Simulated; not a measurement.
# CmPd3: which shell does photoemission see at 21.2 and 100 eV? (PBEsol)

The valence band of CmPd3 mixes several shells. Work out by hand which one leads the spectrum's area at each photon energy.

Filled states come from the projected DOS of the program (PBEsol+U, plane waves); cross sections σ and asymmetry parameters β are those of free atoms in a Dirac–Hartree–Slater calculation. A shell's area is states × σ × angular factor, which is 1 + β·P₂(cos θ) for linear light, with θ = 30° from the polarisation and P₂ = 0.625.

**At 21.2 eV** (states counted from 11.2 eV below the zero; other shells add 0.36 to the products' sum of 90.8):

```
shell  filled states a cell  cross section (Mb an electron)      β  angular factor  product  share by hand (%)  share in the simulated spectrum (%)
Cm 6p                  0.00                               0   0.00            1.00        0                  0                                    0
Cm 6d                  2.71                            2.98   0.63            1.39     11.3                 12                                   12
Cm 5f                  7.08                           0.305   1.68            2.05     4.43                  5                                    5
Pd 4d                 27.97                            2.72  -0.03            0.98     74.7                 82                                   82
```

**At 100 eV** (states counted from 22.7 eV below the zero; other shells add 0.011 to the products' sum of 15.7):

```
shell  filled states a cell  cross section (Mb an electron)     β  angular factor  product  share by hand (%)  share in the simulated spectrum (%)
Cm 6p                  5.83                           0.117  1.18            1.74     1.18                  8                                    7
Cm 6d                  2.74                          0.0343  1.90            2.19    0.206                  1                                    1
Cm 5f                  7.08                            1.34  0.48            1.30     12.3                 79                                   79
Pd 4d                 28.08                          0.0335  1.72            2.08     1.95                 12                                   13
```

Pd 4d leads at 21.2 eV and Cm 5f at 100 eV. Between the two energies σ of Pd 4d changes by a factor 0.012 and that of Cm 5f by 4.4, so their ratio moves 356-fold in favour of the second. The simulated spectrum uses the same rule on the energy-resolved DOS, so the two share columns agree within a few points.

Only crystals where the two columns agree within 4 points and the lead is clear are worked in this form. Free-atom cross sections ignore the solid's final states, no escape depth or background enters, and the count of states a shell hangs on the projection.

The run (SCF, states at listed k-points, bands and DOS, PBEsol+U, spin-polarised, CmPd3, 4 atoms, k-mesh 8×8×8, cutoff 420 eV, dense mesh 12×12×12) took 10 s on 4 threads of Intel Xeon 6975P-C (Granite Rapids), shared host.

[Logs are printed without paths, hosts, clocks, repeated set-up lines and the standing remarks that a program may print on its own settings, such as how far it seeks lower states.]
